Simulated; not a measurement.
# Li_Zn (0) in a 72-atom cell of ZnO (P6_3mc)

Aim: the structure, spin and electronic states of Li_Zn in ZnO (P6_3mc) with charge 0. The model is a cell of 72 host atoms with 1 Zn taken out and 1 Li put in.

Method: plane-wave PAW DFT, r2SCAN; relaxation and single points of a defect supercell.

### 1. The structure

The cell holds 72 atoms: 35 Zn, 36 O and 1 Li. Cell: a = 9.705 Å, b = 9.705 Å, c = 10.424 Å, α = 90.0°, β = 90.0°, γ = 120.0°. It derives from ZnO (space group P6_3mc). Nearest the centre at fractional (0.444, 0.556, 0.500): Li38 at 0.00 Å, O11 at 1.97 Å, O43 at 1.97 Å, O35 at 1.97 Å, O40 at 1.98 Å, Zn9 at 3.21 Å, Zn41 at 3.21 Å, Zn13 at 3.21 Å.

The host's dielectric constants go in as inputs: (5.30, 5.30, 5.34) for the electrons alone, (10.07, 10.07, 10.93) with the ions, from a response run on this crystal (DFPT, PBEsol) at that run's own cell.

The cell's shortest repeat is 9.7 Å.

Spin is on, and the cell's moment is fixed at 1 μB.

### 2. Geometry, r2SCAN

Random displacements of about 0.05 Å break the site symmetry at the start, so that the relaxation can reach a distorted minimum if there is one. Forces are taken at one point at (¼, ¼, ¼). The electron count is odd, so at least one spin is unpaired; this run locks the moment at 1 μB.

q0_M1.relax/input.yaml

```yaml
crystal:
  lattice:
    - [9.70468648, 0.0, 0.0]
    - [-4.85234324, 8.40450503, 0.0]
    - [0.0, 0.0, 10.424417]
  atoms:
    - { symbol: Zn, position: [0.22222222, 0.11111111, 0.25020876] }
    - { symbol: Zn, position: [0.11111111, 0.22222222, 0.00020876] }
    - { symbol: O, position: [0.22222222, 0.11111111, 0.43994624] }
    - { symbol: O, position: [0.11111111, 0.22222222, 0.18994624] }
    - { symbol: Zn, position: [0.22222222, 0.11111111, 0.75020876] }
    - { symbol: Zn, position: [0.11111111, 0.22222222, 0.50020876] }
    - { symbol: O, position: [0.22222222, 0.11111111, 0.93994624] }
    - { symbol: O, position: [0.11111111, 0.22222222, 0.68994624] }
    - { symbol: Zn, position: [0.22222222, 0.44444444, 0.25020876] }
    - { symbol: Zn, position: [0.11111111, 0.55555556, 0.00020876] }
    - { symbol: O, position: [0.22222222, 0.44444444, 0.43994624] }
    - { symbol: O, position: [0.11111111, 0.55555556, 0.18994624] }
    - { symbol: Zn, position: [0.22222222, 0.44444444, 0.75020876] }
    - { symbol: Zn, position: [0.11111111, 0.55555556, 0.50020876] }
    - { symbol: O, position: [0.22222222, 0.44444444, 0.93994624] }
    - { symbol: O, position: [0.11111111, 0.55555556, 0.68994624] }
    - { symbol: Zn, position: [0.22222222, 0.77777778, 0.25020876] }
    - { symbol: Zn, position: [0.11111111, 0.88888889, 0.00020876] }
    - { symbol: O, position: [0.22222222, 0.77777778, 0.43994624] }
    - { symbol: O, position: [0.11111111, 0.88888889, 0.18994624] }
    - { symbol: Zn, position: [0.22222222, 0.77777778, 0.75020876] }
    - { symbol: Zn, position: [0.11111111, 0.88888889, 0.50020876] }
    - { symbol: O, position: [0.22222222, 0.77777778, 0.93994624] }
    - { symbol: O, position: [0.11111111, 0.88888889, 0.68994624] }
    - { symbol: Zn, position: [0.55555556, 0.11111111, 0.25020876] }
    - { symbol: Zn, position: [0.44444444, 0.22222222, 0.00020876] }
    - { symbol: O, position: [0.55555556, 0.11111111, 0.43994624] }
    - { symbol: O, position: [0.44444444, 0.22222222, 0.18994624] }
    - { symbol: Zn, position: [0.55555556, 0.11111111, 0.75020876] }
    - { symbol: Zn, position: [0.44444444, 0.22222222, 0.50020876] }
    - { symbol: O, position: [0.55555556, 0.11111111, 0.93994624] }
    - { symbol: O, position: [0.44444444, 0.22222222, 0.68994624] }
    - { symbol: Zn, position: [0.55555556, 0.44444444, 0.25020876] }
    - { symbol: Zn, position: [0.44444444, 0.55555556, 0.00020876] }
    - { symbol: O, position: [0.55555556, 0.44444444, 0.43994624] }
    - { symbol: O, position: [0.44444444, 0.55555556, 0.18994624] }
    - { symbol: Zn, position: [0.55555556, 0.44444444, 0.75020876] }
    - { symbol: Li, position: [0.44444444, 0.55555556, 0.50020876] }
    - { symbol: O, position: [0.55555556, 0.44444444, 0.93994624] }
    - { symbol: O, position: [0.44444444, 0.55555556, 0.68994624] }
    - { symbol: Zn, position: [0.55555556, 0.77777778, 0.25020876] }
    - { symbol: Zn, position: [0.44444444, 0.88888889, 0.00020876] }
    - { symbol: O, position: [0.55555556, 0.77777778, 0.43994624] }
    - { symbol: O, position: [0.44444444, 0.88888889, 0.18994624] }
    - { symbol: Zn, position: [0.55555556, 0.77777778, 0.75020876] }
    - { symbol: Zn, position: [0.44444444, 0.88888889, 0.50020876] }
    - { symbol: O, position: [0.55555556, 0.77777778, 0.93994624] }
    - { symbol: O, position: [0.44444444, 0.88888889, 0.68994624] }
    - { symbol: Zn, position: [0.88888889, 0.11111111, 0.25020876] }
    - { symbol: Zn, position: [0.77777778, 0.22222222, 0.00020876] }
    - { symbol: O, position: [0.88888889, 0.11111111, 0.43994624] }
    - { symbol: O, position: [0.77777778, 0.22222222, 0.18994624] }
    - { symbol: Zn, position: [0.88888889, 0.11111111, 0.75020876] }
    - { symbol: Zn, position: [0.77777778, 0.22222222, 0.50020876] }
    - { symbol: O, position: [0.88888889, 0.11111111, 0.93994624] }
    - { symbol: O, position: [0.77777778, 0.22222222, 0.68994624] }
    - { symbol: Zn, position: [0.88888889, 0.44444444, 0.25020876] }
    - { symbol: Zn, position: [0.77777778, 0.55555556, 0.00020876] }
    - { symbol: O, position: [0.88888889, 0.44444444, 0.43994624] }
    - { symbol: O, position: [0.77777778, 0.55555556, 0.18994624] }
    - { symbol: Zn, position: [0.88888889, 0.44444444, 0.75020876] }
    - { symbol: Zn, position: [0.77777778, 0.55555556, 0.50020876] }
    - { symbol: O, position: [0.88888889, 0.44444444, 0.93994624] }
    - { symbol: O, position: [0.77777778, 0.55555556, 0.68994624] }
    - { symbol: Zn, position: [0.88888889, 0.77777778, 0.25020876] }
    - { symbol: Zn, position: [0.77777778, 0.88888889, 0.00020876] }
    - { symbol: O, position: [0.88888889, 0.77777778, 0.43994624] }
    - { symbol: O, position: [0.77777778, 0.88888889, 0.18994624] }
    - { symbol: Zn, position: [0.88888889, 0.77777778, 0.75020876] }
    - { symbol: Zn, position: [0.77777778, 0.88888889, 0.50020876] }
    - { symbol: O, position: [0.88888889, 0.77777778, 0.93994624] }
    - { symbol: O, position: [0.77777778, 0.88888889, 0.68994624] }
  host:
    repeats: [3, 3, 2]
    atoms:
      - { symbol: Zn, position: [0.66666667, 0.33333333, 0.50041752] }
      - { symbol: Zn, position: [0.33333333, 0.66666667, 0.00041752] }
      - { symbol: O, position: [0.66666667, 0.33333333, 0.87989248] }
      - { symbol: O, position: [0.33333333, 0.66666667, 0.37989248] }
basis:
  ecutwfc: 500
  xc_grid: 2
hamiltonian:
  xc: r2scan
  pseudopotentials: { kind: paw, paw: { folder: soft_1 } }
kpoints:
  mp_grid: { grid: [1, 1, 1], shift: [0.25, 0.25, 0.25] }
magnetization:
  spin_polarized: true
  initial_magnetization: 1
  spin_locking: { lock_magnetization: hard }
scf:
  occupations: { method: fixed }
  max_iter: 100
output:
  forces: true
  charged_corrections:
    epsilon: [5.3, 5.3, 5.34]
    static_epsilon: [10.07, 10.07, 10.93]
    defect_position: [0.444444, 0.555556, 0.500209]
relax:
  f_tol: 0.02
  max_steps: 80
  random_displacement: { amplitude: 0.05, seed: 7183 }
checkpoint:
  write: "../q0_M1.relax.run"
  compress: false
  write_wavefunctions: true
  write_every: 100000
```

On the command line:

```sh
dft run input.yaml --threads 4 --pin off --max-ram 15073MiB --backend cpu --events-out ev --progress --plain --runs-dir out
```

Numbers of over 12 decimals in the logs are rounded to 6 here.

Output:

```text
[... repeated set-up lines and file paths are left out, and long positions are rounded to six places ...]
Warning: This run holds its total moment fixed (magnetization.spin_locking.lock_magnetization: hard) and mixes its density by anderson or broyden (scf.mixing.algorithm, typed or taken by auto). [...]
Engine: dft, aarch64-unknown-linux-gnu
Pseudopotentials: kind: paw
Pseudopotential: Zn, paw, valence charge 12, recommended cutoff 500 eV (meta_gga), soft_1/Zn.paw
Pseudopotential: O, paw, valence charge 6, recommended cutoff 500 eV (meta_gga), soft_1/O.paw
Pseudopotential: Li, paw, valence charge 3, recommended cutoff 500 eV (meta_gga), soft_1/Li.paw
Functional definition: r2SCAN
  parameter k0 = 0.174
  parameter k1 = 0.065
  parameter a1 = 4.9479
  exchange = r2scan_x(k0 = k0, k1 = k1, a1 = a1)
  correlation = r2scan_c
Crystal: 72 atoms, lattice volume = 850.248 Å³
Basis set: ecut = 500 eV, 21561 PW (Γ), exchange–correlation on 144×144×160 points (8 copies of the dense FFT grid, shifted against one another)
Bands: 392, of which v1, the nominal top of the filled ones, is band 320 counted from 1 (319 counted from 0)
Symmetry: 1 space group operations
k-points: 1
Non-local potential: Zn, projectors of the file, l = 0: 2, l = 1: 2, l = 2: 3, l = 3: 1
Non-local potential: O, projectors of the file, l = 0: 2, l = 1: 2, l = 2: 1
Non-local potential: Li, projectors of the file, l = 0: 3, l = 1: 2, l = 2: 1
PAW form: soft (Blöchl's): semilocal exchange-correlation on the pseudo side does not see the compensation charge
PAW frozen core: Zn, regenerated for the run's functional (the file was generated under x = pbe(κ = 0.804, μ = 0.219515), c = pbe(β = 0.066725))
PAW frozen core: O, regenerated for the run's functional (the file was generated under x = pbe(κ = 0.804, μ = 0.219515), c = pbe(β = 0.066725))
PAW one-centre angular grid: Zn, 590 points (default); XC on 160 Gauss nodes
PAW one-centre angular grid: O, 302 points (default); XC on 160 Gauss nodes
PAW one-centre angular grid: Li, 302 points (default); XC on 295 of its mesh's 2161 points in the sphere
Initial density: superposition of atomic densities (chi_scale 0.1, normalization cell, long waves kept (reshape's long-wave potential 0.19 eV rms))
Starting moments: Σ|m| = 1 μB on 72 of 72 sites
Initial wavefunctions: pseudopotential atomic-orbital guess
Functional: x = r2scan, c = r2scan; τ floored in thin density (d = 2e-4 eV/Å³)
SCF iter   1: F=—  HF=-137113.516733 eV  |F-HF|=—  |Δ(HF+E_count)|=         —  Δρ=6.30e-2 (↑6.15e-2 ↓6.30e-2)  dr2=6.93e1  dr2_τ=3.77e-1  dr2_m=2.80e-2  M=1.000 μB ∫|m|=1.054 μB  β_m=1.20  ethr=3.10e-3  ⟨swp⟩=4.0  Hψ=2858  notcnv=0  defer=138
preconditioner: auto → Resta (q_TF=auto, 2.601 Å⁻¹)  ε∞=5.7  [insulator: Δε(μ)=0.024 eV  Ē_g=14.847 eV  n_scr=242 (ndim 8)  ℏωp=32.1 eV  f_vac=0.000  ε∞_Penn≈5.7]
spin=Collinear: Resta preconditioning applied to the charge; magnetization (m = ρ↑ − ρ↓) channel mixes plain (no charge-response kernel on spin).
SCF iter   2: F=—  HF=-137098.174490 eV  |F-HF|=—  |Δ(HF+E_count)|=    1.53e1  Δρ=3.32e-2 (↑3.32e-2 ↓3.25e-2)  dr2=2.21e1  dr2_τ=8.86e-2  dr2_m=3.58e-3  M=1.000 μB ∫|m|=1.195 μB  β_m=1.20  ethr=3.10e-3  ⟨swp⟩=2.0  Hψ=1425  notcnv=0  defer=139  κ⁻¹=1.0e0(r=1)
SCF iter   3: F=—  HF=-137095.612183 eV  |F-HF|=—  |Δ(HF+E_count)|=    2.56e0  Δρ=8.94e-3 (↑8.80e-3 ↓8.94e-3)  dr2=2.73e0  dr2_τ=1.48e-2  dr2_m=1.65e-3  M=1.000 μB ∫|m|=1.243 μB  β_m=1.20  ethr=3.10e-3  ⟨swp⟩=2.0  Hψ=1226  notcnv=0  defer=139  κ⁻¹=1.5e-2(r=2)
SCF iter   4: F=—  HF=-137095.226799 eV  |F-HF|=—  |Δ(HF+E_count)|=   3.85e-1  Δρ=4.48e-3 (↑4.29e-3 ↓4.48e-3)  dr2=4.95e-1  dr2_τ=7.03e-3  dr2_m=2.03e-3  M=1.000 μB ∫|m|=1.222 μB  β_m=1.20  ethr=4.27e-4  ⟨swp⟩=2.0  Hψ=1243  notcnv=0  defer=141  κ⁻¹=8.5e-3(r=3)
SCF iter   5: F=—  HF=-137095.564722 eV  |F-HF|=—  |Δ(HF+E_count)|=   3.38e-1  Δρ=3.71e-3 (↑3.71e-3 ↓3.70e-3)  dr2=2.10e-1  dr2_τ=1.65e-3  dr2_m=1.04e-4  M=1.000 μB ∫|m|=1.238 μB  β_m=1.20  ethr=7.74e-5  ⟨swp⟩=2.0  Hψ=1221  notcnv=0  defer=141  κ⁻¹=8.3e-4(r=4)
SCF iter   6: F=—  HF=-137095.646292 eV  |F-HF|=—  |Δ(HF+E_count)|=   8.16e-2  Δρ=1.10e-3 (↑8.67e-4 ↓1.10e-3)  dr2=2.60e-2  dr2_τ=2.33e-4  dr2_m=5.30e-4  M=1.000 μB ∫|m|=1.245 μB  β_m=1.20  ethr=3.29e-5  ⟨swp⟩=2.5  Hψ=1262  notcnv=0  defer=141  κ⁻¹=2.4e-4(r=5)
SCF iter   7: F=—  HF=-137095.630444 eV  |F-HF|=—  |Δ(HF+E_count)|=   1.58e-2  Δρ=5.39e-4 (↑5.39e-4 ↓5.16e-4)  dr2=5.84e-3  dr2_τ=5.51e-5  dr2_m=2.88e-5  M=1.000 μB ∫|m|=1.243 μB  β_m=1.20  ethr=4.07e-6  ⟨swp⟩=2.5  Hψ=1262  notcnv=0  defer=141  κ⁻¹=9.2e-5(r=6)
SCF iter   8: F=—  HF=-137095.630966 eV  |F-HF|=—  |Δ(HF+E_count)|=   5.23e-4  Δρ=3.92e-4 (↑3.92e-4 ↓3.80e-4)  dr2=1.74e-3  dr2_τ=1.79e-5  dr2_m=7.17e-6  M=1.000 μB ∫|m|=1.242 μB  β_m=1.20  ethr=9.13e-7  ⟨swp⟩=2.0  Hψ=1353  notcnv=0  defer=141  κ⁻¹=1.5e-5(r=7)
SCF iter   9: F=—  HF=-137095.639942 eV  |F-HF|=—  |Δ(HF+E_count)|=   8.98e-3  Δρ=3.30e-4 (↑2.96e-4 ↓3.30e-4)  dr2=1.31e-3  dr2_τ=6.40e-6  dr2_m=1.21e-5  M=1.000 μB ∫|m|=1.242 μB  β_m=1.20  ethr=2.72e-7  ⟨swp⟩=2.0  Hψ=1295  notcnv=0  defer=141  κ⁻¹=7.3e-6(r=8)
[...]
relax step   3: F+E_penalty+E_count = -137096.71768441 eV  Δ(F+E_penalty+E_count) = -4.449e-1 eV  max|allowed force component| = 4.048e-2 eV/Å  Δτ_max = 0.0608 Å  (8 SCF iters, dr2 threshold 5.44e-5 eV, accepted)
relax step   4: F+E_penalty+E_count = -137096.71768782 eV  Δ(F+E_penalty+E_count) = -3.409e-6 eV  max|allowed force component| = 4.004e-2 eV/Å  Δτ_max = 0.0000 Å  (6 SCF iters, accepted)
relax step   5: F+E_penalty+E_count = -137096.71946470 eV  Δ(F+E_penalty+E_count) = -1.777e-3 eV  max|allowed force component| = 2.650e-2 eV/Å  Δτ_max = 0.0054 Å  (9 SCF iters, accepted)
[...]
relax step   6: F+E_penalty+E_count = -137096.71977843 eV  Δ(F+E_penalty+E_count) = -3.137e-4 eV  max|allowed force component| = 1.301e-2 eV/Å  Δτ_max = 0.0033 Å  (8 SCF iters, accepted)
NSCF: frozen V_eff on 1 k-points
the band table was solved once a step of the walk had ended and its energy, with any forces and stress, was formed, with the checks that follow a solve (3038 applications of the Hamiltonian). They found nothing against the state; [...]
iter 1 solved again at ethr=1.99e-12 eV; its pass at ethr=3.10e-3 eV (dr2=1.27e-8 eV) is discarded
SCF iter   1: F=—  HF=-137096.719778 eV  |F-HF|=—  |Δ(HF+E_count)|=         —  Δρ=9.69e-7 (↑9.68e-7 ↓9.69e-7)  dr2=1.26e-8  dr2_τ=1.66e-10  dr2_m=1.29e-10  M=1.000 μB ∫|m|=1.244 μB  β_m=1.20  ethr=1.99e-12  ⟨swp⟩=2.0  Hψ=2755  notcnv=0
SCF iter   2: F=-137096.719778 eV  HF=-137096.719778 eV  |F-HF|=1.45e-8  |Δ(HF+E_count)|=   1.53e-8  Δρ=7.31e-7 (↑7.05e-7 ↓7.31e-7)  dr2=7.96e-9  dr2_τ=8.84e-11  dr2_m=1.39e-11  M=1.000 μB ∫|m|=1.244 μB  ethr=1.98e-12  ⟨swp⟩=2.0  Hψ=1431  notcnv=0
SCF 7 converged in 2 iterations: F = -137096.719778 eV  dr2 = 7.96e-9
NSCF: frozen V_eff on 1 k-points
the band table was solved once a step of the walk had ended and its energy, with any forces and stress, was formed, with the checks that follow a solve (2225 applications of the Hamiltonian). They found nothing against the state; [...]
SCF converged after 2 iterations
Stability not checked: this state was not tested for a lower state beside it, because the mixer in use, unlike msr1, does not test its closes by its own steps (another_mixer; see scf.mixing.algorithm and scf.lower_state_search)
Magnetization: 1.0000 μB (320.0000 up, 319.0000 down)
Absolute magnetization: 1.2484 μB (∫|ρ↑−ρ↓|, with the PAW one-centre terms)
Spin contamination: 0.0009 ħ² per cell (⟨S²⟩ above its minimum at these occupations)
Per-site moments (μB) at R_I (Å): [(0.00562961, 0.812202), (0.00428803, 0.810739), (0.025620, 0.810920), [... 69 left out ...]
Free energy (F): -137096.719778 eV
Harris-Foulkes:  -137096.719778 eV  (|F-HF|=1.45e-8)
Internal energy: -137096.719778 eV  (E = F + TS)
E sigma→0 (E₀):  -137096.719778 eV
Fermi energy:    6.453352 (↑ 6.453352, ↓ 6.452831) eV
--- Per-component energies (eV) ---
  E_band       = 627.986620
  E_kinetic    = 11201.973939
  E_local      = -78973.934982  (includes V_loc(G=0)·N_el)
  E_nonlocal   = 30952.736250
  E_hartree    = 29802.080575
  E_xc         = -4983.626935
  E_vxc        = -5447.940148  (∫ρ·V_xc dr)
  E_paw        = -73102.753854  (= ΣΔE_a)
  E_vpaw       = -17031.170357  (= ΣTr[D̂ρ^β])
  E_aug_tail   = 0.011897  (compensation charges beyond the density's cutoff)
  E_vtau       = 322.149300  (kinetic-family band-sum trace: ∫τ·v_τ [+ j·A + Jᵃ·Aᵃ] dr)
  E_ewald      = -51985.665199
  E_core_change = -7.541471  (= ΣΔE_core)
  E_smearing   = -0.000000  (= −TS)
  E_closure    = 0.000000  (closes the sum)
  Σ components = -137096.719778   (vs F -137096.719778, Δ=0.00e0)
--- Forces (eV/Å), atoms counted from 1 ---
  atom   1  Zn    -0.00118033     0.00004031     0.00002260
  atom   2  Zn     0.00069105     0.00054136     0.00252293
  [... 6 atoms left out ...]
  atom   9  Zn     0.00032660    -0.00026573    -0.00285381
  [... 1 atom left out ...]
  atom  11  O      0.00418445     0.00073188     0.00026325
  [... 1 atom left out ...]
  atom  13  Zn     0.00091469    -0.00189463     0.00489990
  [... 19 atoms left out ...]
  atom  33  Zn    -0.00290560     0.00113112     0.00159615
  [... 1 atom left out ...]
  atom  35  O      0.00667893    -0.00542014    -0.00253172
  [... 2 atoms left out ...]
  atom  38  Li    -0.00797358     0.00072365     0.01319591
  [... 1 atom left out ...]
  atom  40  O     -0.00042512     0.00017226    -0.00979924
  atom  41  Zn    -0.00167781     0.00121143    -0.00107073
  [... 1 atom left out ...]
  atom  43  O      0.00224310     0.00162742    -0.00011404
  [... 1 atom left out ...]
  atom  45  Zn     0.00157726     0.00444936    -0.00093369
  [... 27 atoms left out ...]
  max |Σ_I F_I| component: 1.32e-2 eV/Å
--- Band table (eV) ---
  k-point 0 ↑: bands = ["-36.9713", "-12.3108", "-12.2078", "-12.1534", [... 384 left out ...] "17.5846", "17.6045", "17.6858", "17.7019"]
  k-point 0 ↓: bands = ["-36.9722", "-12.2771", "-12.1713", "-12.1179", [... 384 left out ...] "17.5857", "17.6054", "17.6904", "17.7035"]
--- Relaxed structure (6 steps of the walk, 6 accepted, 0 SCFs on fresh bases) ---
  F+E_penalty+E_count = -137096.71977843 eV   max|allowed force component| = 1.301e-2 eV/Å
  atoms:
    - { symbol: Zn, position: [0.223295, 0.111788, 0.250699] }
    - { symbol: Zn, position: [0.112040, 0.223258, 0.000348] }
    [... 6 atoms left out ...]
    - { symbol: Zn, position: [0.225435, 0.445751, 0.254334] }
    [... 1 atom left out ...]
    - { symbol: O, position: [0.222042, 0.444389, 0.440118] }
    [... 1 atom left out ...]
    - { symbol: Zn, position: [0.226856, 0.446006, 0.746710] }
    [... 19 atoms left out ...]
    - { symbol: Zn, position: [0.555085, 0.445607, 0.254294] }
    [... 1 atom left out ...]
    - { symbol: O, position: [0.557191, 0.443651, 0.440170] }
    [... 2 atoms left out ...]
    - { symbol: Li, position: [0.444996, 0.555906, 0.501300] }
    [... 1 atom left out ...]
    - { symbol: O, position: [0.445454, 0.555339, 0.690675] }
    - { symbol: Zn, position: [0.555024, 0.775241, 0.254180] }
    [... 1 atom left out ...]
    - { symbol: O, position: [0.556294, 0.778699, 0.440007] }
    [... 1 atom left out ...]
    - { symbol: Zn, position: [0.554686, 0.773791, 0.746816] }
    [... 27 atoms left out ...]
```

It took 6.2 min on 4 threads of Arm Neoverse V2, shared host; peak memory 5 GiB; 25 min of CPU time.

The steps of the relaxation:

```
step  energy less that of the first step (eV)  largest force component (eV/Å)
   1                                   0.0000                          1.3675
   2                                  -0.6319                          0.9327
   3                                  -1.0768                          0.0405
   4                                  -1.0768                          0.0400
   5                                  -1.0786                          0.0265
   6                                  -1.0789                          0.0130
```

The atoms that moved most (Å, from the sites as typed, ahead of the random displacement, the mean shift of all atoms taken out):

```
atom      dx      dy      dz  length
Zn45   0.003  -0.034  -0.038   0.051
Zn13   0.030   0.013  -0.039   0.051
 Zn9   0.017   0.011   0.041   0.046
Zn33  -0.018   0.010   0.040   0.045
Zn37  -0.024   0.013  -0.036   0.045
Zn41   0.000  -0.021   0.039   0.045
Zn70  -0.029  -0.026  -0.010   0.040
 Zn6   0.008   0.037  -0.009   0.039
```

The largest force component ends at 0.0130 eV/Å, within the tolerance of 0.02 eV/Å. The energy fell by 1.08 eV, counted from the randomly displaced start.

Neighbours of Li38 at the end:

```
atom  distance (Å)
 O40         1.974
 O43         1.978
 O11         1.979
 O35         1.991
Zn45         3.147
Zn13         3.147
Zn37         3.157
 Zn9         3.168
Zn41         3.168
Zn33         3.172
Zn46         3.196
Zn14         3.196
Zn70         3.197
 Zn6         3.200
Zn62         3.207
Zn30         3.207
```

(Part 1 of 2 ends here.)

[Logs are printed without paths, hosts, clocks, repeated set-up lines and the standing remarks that a program may print on its own settings, such as how far it seeks lower states.]

[Hosts, paths, dates, database ids (printed as entryN), source tags and the programs' standing remarks are cut or masked in the printed files.]

[A defect's name tells the site on which it was built; relaxed atoms can leave that site.]

[For some hosts the program warned that the k-mesh of the response run may be too coarse for force constants and the static dielectric constant; such warnings are not shown here.]
